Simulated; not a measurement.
# EuCu2Ge2: which magnetic order is lowest

A self-consistent run ends on one state, which hangs on the start. Several orders of EuCu2Ge2 are therefore started and their energies compared.

Calculated with an electronic-structure code; LDA with U = 3.6 eV on Eu f; plane-wave spin-polarised DFT, collinear, default PAW files, self-consistent single point.

## (1) Starting point

The structure is tetragonal, space group I4/mmm (No. 139). Conventional cell: a = 4.167 Å, b = 4.167 Å, c = 10.176 Å, α = 90.00°, β = 90.00°, γ = 90.00°. Nearest to Eu lie 8 Ge at 3.21 Å and 8 Cu at 3.29 Å. Nearest to Cu lie 4 Ge at 2.45 Å and 4 Cu at 2.95 Å and 4 Eu at 3.29 Å. Ge has 4 Cu at 2.45 Å and 1 Ge at 2.53 Å and 4 Eu at 3.21 Å nearest. Farther neighbours are not listed.

## (2) Run 1 (ferro +)

The first start has every moment pointing the same way.

input.yaml

```yaml
crystal:
  lattice:
    - [-2.0836735606, 2.0836735606, 5.0880753189]
    - [2.0836735606, -2.0836735606, 5.0880753189]
    - [2.0836735606, 2.0836735606, -5.0880753189]
  atoms:
    - { symbol: Eu, position: [0.0, 0.0, 0.0], spin: 7.0 }
    - { symbol: Cu, position: [0.25, 0.75, 0.5] }
    - { symbol: Cu, position: [0.75, 0.25, 0.5] }
    - { symbol: Ge, position: [0.62407861, 0.62407861, 0.0] }
    - { symbol: Ge, position: [0.37592139, 0.37592139, 0.0] }
magnetization:
  spin_polarized: true
kpoints:
  mp_grid: { grid: [12, 12, 12] }
hamiltonian:
  xc: lda
  hubbard:
    sites: [{ species: Eu, l: f, u_eff: 3.6 }]
    projectors: ortho-atomic
scf:
  occupations: { method: fermi_dirac, width: 0.1 }
checkpoint:
  write: ground.run
  compress: false
  write_wavefunctions: false
  write_every: 100000
output:
  write_density: true
  write_potential: true
  elf: true
  volumetric_format: npy
```

On the command line:

```bash
$ dft run input.yaml --threads 4 --pin off --max-ram 8192MiB --backend cpu --events-out ev --progress --plain --runs-dir out
```

Numbers of over 12 decimals in the logs are rounded to 6 here.

The program printed:

```text
Engine: dft, aarch64-unknown-linux-gnu
Pseudopotentials: kind: paw
Pseudopotential: Eu, paw, valence charge 17, recommended cutoff 420 eV (normal), Eu.paw
Pseudopotential: Cu, paw, valence charge 19, recommended cutoff 420 eV (normal), Cu.paw
Pseudopotential: Ge, paw, valence charge 14, recommended cutoff 420 eV (normal), Ge.paw
Functional definition: SPW92
  exchange = slater_x
  correlation = pw_c
Crystal: 5 atoms, lattice volume = 88.363 Å³
Basis set: ecut = 420 eV, 1677 PW (Γ)
Bands: 55, of which v1, the nominal top of the filled ones, is band 42 counted from 1 (41 counted from 0)
Symmetry: 16 space group operations
Space group: I4/mmm (ITA 139), of the structure as read, at distance tolerance 4.5e-5 Å
Magnetic group: BNS 139.531 (UNI 1191), of the structure as read, at distance tolerance 4.5e-5 Å
k-points: 163 of 1728
Non-local potential: Eu, projectors of the file, l = 0: 3, l = 1: 2, l = 2: 2, l = 3: 3
Non-local potential: Cu, projectors of the file, l = 0: 3, l = 1: 2, l = 2: 3, l = 3: 1
Non-local potential: Ge, projectors of the file, l = 0: 2, l = 1: 2, l = 2: 3, l = 3: 1
PAW form: soft (Blöchl's): semilocal exchange-correlation on the pseudo side does not see the compensation charge
PAW frozen core: Eu, regenerated for the run's functional, and the local potential with it (the file was generated under x = pbe(κ = 0.804, μ = 0.219515), c = pbe(β = 0.066725))
PAW frozen core: Cu, regenerated for the run's functional, and the local potential with it (the file was generated under x = pbe(κ = 0.804, μ = 0.219515), c = pbe(β = 0.066725))
PAW frozen core: Ge, regenerated for the run's functional, and the local potential with it (the file was generated under x = pbe(κ = 0.804, μ = 0.219515), c = pbe(β = 0.066725))
PAW one-centre angular grid: Eu, 590 points (default); XC on 64 Gauss nodes
PAW one-centre angular grid: Cu, 590 points (default); XC on 64 Gauss nodes
PAW one-centre angular grid: Ge, 590 points (default); XC on 64 Gauss nodes
Initial density: superposition of atomic densities (chi_scale 0.1, normalization cell, long waves kept (reshape's long-wave potential 0.00 eV rms))
Initial wavefunctions: pseudopotential atomic-orbital guess
Functional: x = slater, c = lda
SCF iter   1: F=—  HF=-30113.138213 eV  |F-HF|=—  |Δ(HF+E_count)|=         —  Δρ=1.22e-1 (↑1.22e-1 ↓1.18e-1)  dr2=3.86e1  dr2_m=4.28e-1  M=6.881 μB ∫|m|=7.026 μB  β_m=0.30  ethr=3.10e-3  ⟨swp⟩=5.9  Hψ=59713  notcnv=0  defer=137
preconditioner: auto → Kerker (q_TF=auto, 2.700 Å⁻¹)  [metal: Δε(μ)=0.006 eV  Ē_g=15.103 eV  σ=0.100 eV  W_gap=0.02  n_scr=32 (ndim 8)  ℏωp=31.8 eV  f_vac=0.000  D(μ)=2.77/eV (n_scr^D=14)]
spin=Collinear: Kerker preconditioning applied to the charge; magnetization (m = ρ↑ − ρ↓) channel mixes plain (no charge-response kernel on spin).
SCF iter   2: F=—  HF=-30111.158845 eV  |F-HF|=—  |Δ(HF+E_count)|=    1.98e0  Δρ=4.69e-2 (↑4.69e-2 ↓3.64e-2)  dr2=2.48e0  dr2_m=2.86e-1  M=6.998 μB ∫|m|=7.081 μB  β_m=0.27  ethr=3.10e-3  ⟨swp⟩=3.0  Hψ=45665  notcnv=0
SCF iter   3: F=—  HF=-30110.498187 eV  |F-HF|=—  |Δ(HF+E_count)|=   6.61e-1  Δρ=1.77e-2 (↑1.77e-2 ↓1.72e-2)  dr2=6.24e-1  dr2_m=1.15e-1  M=6.871 μB ∫|m|=6.972 μB  β_m=0.37  ethr=2.99e-3  ⟨swp⟩=2.1  Hψ=30019  notcnv=0
SCF iter   4: F=—  HF=-30110.531753 eV  |F-HF|=—  |Δ(HF+E_count)|=   3.36e-2  Δρ=1.57e-2 (↑1.57e-2 ↓1.18e-2)  dr2=5.81e-1  dr2_m=3.64e-2  M=6.930 μB ∫|m|=7.035 μB  β_m=0.39  ethr=7.52e-4  ⟨swp⟩=2.0  Hψ=28616  notcnv=0
SCF iter   5: F=—  HF=-30110.581408 eV  |F-HF|=—  |Δ(HF+E_count)|=   4.97e-2  Δρ=9.01e-3 (↑9.01e-3 ↓3.18e-3)  dr2=1.42e-1  dr2_m=1.12e-2  M=6.975 μB ∫|m|=7.080 μB  β_m=0.69  ethr=7.00e-4  ⟨swp⟩=2.6  Hψ=26997  notcnv=0
SCF iter   6: F=—  HF=-30110.623846 eV  |F-HF|=—  |Δ(HF+E_count)|=   4.24e-2  Δρ=5.73e-3 (↑5.73e-3 ↓5.41e-3)  dr2=7.90e-2  dr2_m=3.96e-4  M=6.999 μB ∫|m|=7.096 μB  β_m=0.72  ethr=1.71e-4  ⟨swp⟩=2.9  Hψ=37999  notcnv=0
SCF iter   7: F=—  HF=-30110.624147 eV  |F-HF|=—  |Δ(HF+E_count)|=   3.02e-4  Δρ=2.13e-3 (↑2.13e-3 ↓1.65e-3)  dr2=8.69e-3  dr2_m=4.29e-4  M=6.983 μB ∫|m|=7.082 μB  β_m=0.86  ethr=9.52e-5  ⟨swp⟩=1.7  Hψ=23333  notcnv=0
SCF iter   8: F=—  HF=-30110.631274 eV  |F-HF|=—  |Δ(HF+E_count)|=   7.13e-3  Δρ=1.50e-3 (↑1.50e-3 ↓3.82e-4)  dr2=2.24e-3  dr2_m=4.15e-4  M=6.965 μB ∫|m|=7.065 μB  β_m=0.74  ethr=1.05e-5  ⟨swp⟩=2.1  Hψ=31210  notcnv=0
SCF iter   9: F=—  HF=-30110.632919 eV  |F-HF|=—  |Δ(HF+E_count)|=   1.64e-3  Δρ=1.53e-3 (↑1.53e-3 ↓3.08e-4)  dr2=2.61e-3  dr2_m=4.28e-4  M=6.957 μB ∫|m|=7.057 μB  β_m=0.87  ethr=2.70e-6  ⟨swp⟩=2.0  Hψ=31320  notcnv=0
SCF iter  10: F=—  HF=-30110.634470 eV  |F-HF|=—  |Δ(HF+E_count)|=   1.55e-3  Δρ=7.26e-4 (↑7.26e-4 ↓3.14e-4)  dr2=8.80e-4  dr2_m=7.68e-5  M=6.952 μB ∫|m|=7.053 μB  β_m=0.94  ethr=2.70e-6  ⟨swp⟩=2.0  Hψ=31589  notcnv=0
[...]
Initial density: handed on by an earlier stage of this run
[...]
iteration 1: the SCF starts in the orbital order of the open f shells that the search before it chose, by its bands or by converging an SCF in each of two, with that order's moments; no other order was found more than 0.2 meV higher (one found slightly lower counts as degenerate)
preconditioner: auto → Kerker (q_TF=auto, 2.700 Å⁻¹)  [metal: Δε(μ)=0.010 eV  Ē_g=16.361 eV  σ=0.100 eV  W_gap=0.02  n_scr=32 (ndim 8)  ℏωp=31.8 eV  f_vac=0.000  D(μ)=1.87/eV (n_scr^D=10)]
spin=Collinear: Kerker preconditioning applied to the charge; magnetization (m = ρ↑ − ρ↓) channel mixes plain (no charge-response kernel on spin).
[...]
SCF iter   4: F=—  HF=-30110.635595 eV  |F-HF|=—  |Δ(HF+E_count)|=   7.43e-4  Δρ=4.66e-4 (↑3.87e-4 ↓4.66e-4)  dr2=2.32e-3  dr2_m=9.27e-6  M=6.953 μB ∫|m|=7.054 μB  β_m=0.43  ethr=1.20e-6  ⟨swp⟩=2.0  Hψ=31634  notcnv=0
SCF iter   5: F=—  HF=-30110.635217 eV  |F-HF|=—  |Δ(HF+E_count)|=   3.78e-4  Δρ=5.70e-4 (↑5.70e-4 ↓5.11e-4)  dr2=6.22e-4  dr2_m=4.27e-5  M=6.947 μB ∫|m|=7.049 μB  β_m=0.42  ethr=1.20e-6  ⟨swp⟩=2.0  Hψ=22063  notcnv=0
SCF iter   6: F=—  HF=-30110.635098 eV  |F-HF|=—  |Δ(HF+E_count)|=   1.19e-4  Δρ=5.68e-4 (↑5.68e-4 ↓1.68e-4)  dr2=2.10e-4  dr2_m=6.79e-5  M=6.944 μB ∫|m|=7.045 μB  β_m=0.66  ethr=7.49e-7  ⟨swp⟩=2.0  Hψ=23380  notcnv=0
SCF iter   7: F=—  HF=-30110.635146 eV  |F-HF|=—  |Δ(HF+E_count)|=   4.81e-5  Δρ=6.02e-4 (↑6.02e-4 ↓1.16e-4)  dr2=4.13e-4  dr2_m=7.20e-5  M=6.948 μB ∫|m|=7.049 μB  β_m=0.62  ethr=2.53e-7  ⟨swp⟩=2.0  Hψ=29193  notcnv=0
SCF iter   8: F=—  HF=-30110.635113 eV  |F-HF|=—  |Δ(HF+E_count)|=   3.34e-5  Δρ=3.28e-4 (↑3.28e-4 ↓5.50e-5)  dr2=1.21e-4  dr2_m=2.12e-5  M=6.946 μB ∫|m|=7.047 μB  β_m=0.81  ethr=2.53e-7  ⟨swp⟩=1.1  Hψ=17661  notcnv=0
SCF iter   9: F=—  HF=-30110.635100 eV  |F-HF|=—  |Δ(HF+E_count)|=   1.34e-5  Δρ=6.92e-5 (↑6.92e-5 ↓1.92e-5)  dr2=6.07e-6  dr2_m=8.92e-7  M=6.945 μB ∫|m|=7.046 μB  β_m=0.67  ethr=1.46e-7  ⟨swp⟩=1.5  Hψ=18695  notcnv=0
SCF iter  10: F=—  HF=-30110.635099 eV  |F-HF|=—  |Δ(HF+E_count)|=   8.20e-7  Δρ=8.46e-6 (↑8.46e-6 ↓7.96e-6)  dr2=2.09e-7  dr2_m=2.05e-9  M=6.944 μB ∫|m|=7.045 μB  β_m=0.84  ethr=7.31e-9  ⟨swp⟩=2.2  Hψ=23246  notcnv=0
iter 11 met the thresholds in force, and the SCF goes on: an eigenvalue changes by 0.86 meV, over its tolerance of 0.50 meV (output.eigenvalues, Limitations)
SCF iter  11: F=-30110.635099 eV  HF=-30110.635099 eV  |F-HF|=4.21e-8  |Δ(HF+E_count)|=   9.15e-9  Δρ=3.75e-6 (↑3.75e-6 ↓3.55e-6)  dr2=4.23e-8  dr2_m=3.84e-10  M=6.944 μB ∫|m|=7.045 μB  β_m=0.92  ethr=1.20e-10  ⟨swp⟩=5.5  Hψ=52770  notcnv=0
SCF iter  12: F=-30110.635099 eV  HF=-30110.635099 eV  |F-HF|=2.28e-9  |Δ(HF+E_count)|=   7.32e-9  Δρ=1.51e-6 (↑1.51e-6 ↓8.15e-7)  dr2=3.11e-9  dr2_m=3.16e-10  M=6.944 μB ∫|m|=7.045 μB  ethr=5.10e-11  ⟨swp⟩=1.2  Hψ=42068  notcnv=0
SCF 1 converged in 12 iterations: F = -30110.635099 eV  dr2 = 3.11e-9
  greatest PAW one-centre occupation: 1.000 electrons in one spin orbital (limit 2), on the Cu atom at site 2 (counted from 0), in its partial waves of l = 0
SCF converged after 23 iterations (11 of them in the search for the orbital order of the open f shells)
an eigenvalue changed by more than its tolerance at an iteration that met the thresholds in force, so the SCF went on 1 time: the last check found none over its tolerance
Magnetization: 6.9441 μB (44.9721 up, 38.0279 down)
Absolute magnetization: 7.0469 μB (∫|ρ↑−ρ↓|, with the PAW one-centre terms)
Spin contamination: 0.1018 ħ² per cell (⟨S²⟩ above its minimum at these occupations)
Per-site moments (μB) at R_I (Å): [(6.809877, 1.322425), (-0.00578989, 1.009038), (-0.00578989, 1.009038), (-0.010878, 1.009038), (-0.010878, 1.009038)]
Free energy (F): -30110.635099 eV
Harris-Foulkes:  -30110.635099 eV  (|F-HF|=2.28e-9)
Internal energy: -30110.571620 eV  (E = F + TS)
E sigma→0 (E₀):  -30110.603360 eV
Entropy (-TS):   -0.063478 eV (-12.696 meV/atom)
Fermi energy:    13.099283 eV
--- Per-component energies (eV) ---
  E_band       = -996.119046
  E_kinetic    = 1180.710954
  E_local      = -15944.557003  (includes V_loc(G=0)·N_el)
  E_nonlocal   = 2110.161161
  E_hartree    = 7000.884360
  E_xc         = -507.126089
  E_vxc        = -567.563608  (∫ρ·V_xc dr)
  E_hubbard    = 0.285354  (on-site DFT+U / exact-exchange correction)
  E_vhub       = -11.788610  (the Hubbard potential's part of the band-sum identity)
  E_paw        = -13257.728055  (= ΣΔE_a)
  E_vpaw       = -1764.846662  (= ΣTr[D̂ρ^β])
  E_aug_tail   = 0.001151  (compensation charges beyond the density's cutoff)
  E_ewald      = -10699.054315
  E_core_change = 5.850861  (= ΣΔE_core)
  E_smearing   = -0.063478  (= −TS)
  E_closure    = -0.000000  (closes the sum)
  Σ components = -30110.635099   (vs F -30110.635099, Δ=0.00e0)
--- Band table (eV; the first three rows and the last of 326) ---
  k-point 0 ↑: bands = [... 38 lower, 12.1556, 12.2703, 12.3467, 12.3467, 12.3808, 12.3873, 13.2744, 14.5693, ... 9 higher]
  k-point 1 ↑: bands = [... 38 lower, 12.1607, 12.3337, 12.3394, 12.3469, 12.3835, 12.4209, 12.9736, 13.8367, ... 9 higher]
  k-point 2 ↑: bands = [... 38 lower, 12.1628, 12.3164, 12.3523, 12.3819, 12.3860, 12.4826, 12.5455, 12.9977, ... 9 higher]
  k-point 162 ↓: bands = [... 38 lower, 15.0782, 15.2154, 15.6834, 15.6834, 17.6779, 18.1069, 18.1456, 18.5445, ... 9 higher]
Occupation matrices written to <dir>
```

Elapsed: 1.7 min, on 4 threads of Arm Neoverse V1, shared host; peak memory 1.5 GiB.

The column dr2 measures how far the density is from self-consistency, as an energy; F and HF (Harris–Foulkes) agree once it is small.

Site moment by atom:

| atom | site moment (μB) |
| --- | --- |
| Eu1 | 6.81 |
| Cu2 | -0.01 |
| Cu3 | -0.01 |
| Ge4 | -0.01 |
| Ge5 | -0.01 |

The run ends ferromagnetic, with moments up to 6.81 μB.

Spin density in the ac plane of the conventional cell at fractional y = 0.000, with atoms of Eu and Cu and Ge within 0.2 Å of it.

Ten even steps from '_' (0 e/Å³) to '@' (14 e/Å³), each cell a mean:
```
**--____________________..++
____________________________
____________________________
____________________________
____________________________
____________________________
____________________________
____________________________
____________________________
____________________________
____________________________
____________________________
____________________________
____________________________
____________________________
____________________________
____________________________
____________________________
____________________________
____________________________
____________________________
____________________________
::..______________________..
@@==____________________::##
```
Columns run along a (4.2 Å), rows up along c (10.2 Å), edges of the conventional cell, whose origin can differ from the input's. Atoms in or near the plane, at fractional coordinates: Eu at (0.00, 0.00), Cu at (0.50, 0.25), Cu at (0.50, 0.75), Ge at (0.00, 0.62), Ge at (0.00, 0.38).

Valence density in the ac plane of the conventional cell at fractional y = 0.000, with atoms of Eu and Cu and Ge within 0.2 Å of it. It is the smooth field of the valence electrons, not physical close to the nuclei.

Ten steps, logarithmic in the rise over the least value, from '_' (0 e/Å³) to '@' (48 e/Å³), each cell a mean:
```
**++==::____________..::==**
==--::..______________..::--
..________________________..
____________......__________
________..--++**==::________
________::++@@@@##==..______
....__..::++%%%%**--..____..
==--......::----::......::==
@@**--..____________....==%%
%%**::..______________..==##
::::..__________________..::
....______________________..
....____________________....
++--..________________..::==
@@**--..______________..==%%
%%++::..____......__....--##
::........--++**==::......::
________::++@@@@##==..______
________..++%%%%**--..______
__________..----::..________
____________________________
::....__________________..::
++==--..______________::--++
##**==::____________..--++**
```
Columns run along a (4.2 Å), rows up along c (10.2 Å), edges of the conventional cell, whose origin can differ from the input's. Atoms in or near the plane, at fractional coordinates: Eu at (0.00, 0.00), Cu at (0.50, 0.25), Cu at (0.50, 0.75), Ge at (0.00, 0.62), Ge at (0.00, 0.38).

ELF in the ac plane of the conventional cell at fractional y = 0.000, with atoms of Eu and Cu and Ge within 0.2 Å of it. It is the smooth field of the valence electrons, not physical close to the nuclei.

Ten even steps from '_' (0.03) to '@' (0.79), each cell a mean:
```
==##@@**..____..____--%%@@**
@@%%**--__..::::..__..++%%@@
==--..__..::----::::....::--
______..::::::::::::::..____
....::::::::--==::::::::....
------::::--%%@@++::..::----
======--::--**##==::::======
::--==++--::::::::::==++==::
____--++++--::::--==**==::__
__..--++**++----==++**==::__
--==++++++--::..::==++++==--
******++--::..__..::==++****
++++++++==::......--++++++++
::--==++++==::::--++**++--::
____--++**==------++**==::__
__..==++++--::::::--++++::__
--======::::--==::::--++==--
======::::--%%@@++::::--====
::::::::..--**##==::..::::::
____..::::::::::::::::....__
..____..::::::::::::..____..
**++--....::::--::....::==**
%%@@%%==..__......__::**@@%%
..**@@##::__________==%%@@--
```
Columns run along a (4.2 Å), rows up along c (10.2 Å), edges of the conventional cell, whose origin can differ from the input's. Atoms in or near the plane, at fractional coordinates: Eu at (0.00, 0.00), Cu at (0.50, 0.25), Cu at (0.50, 0.75), Ge at (0.00, 0.62), Ge at (0.00, 0.38).

(Part 1 of 2 ends here.)

[Logs and program files are shortened in this print: banners, set-up blocks, solver, clock and traceback lines can be left out without a mark of their own.]

[Logs are printed without paths, hosts, clocks, repeated set-up lines and the standing remarks that a program may print on its own settings, such as how far it seeks lower states.]

[Hosts, paths, dates, database ids (printed as entryN), source tags and the programs' standing remarks are cut or masked in the printed files.]

[Where a cell is said to come from a database of computed structures, the database is the Materials Project.]
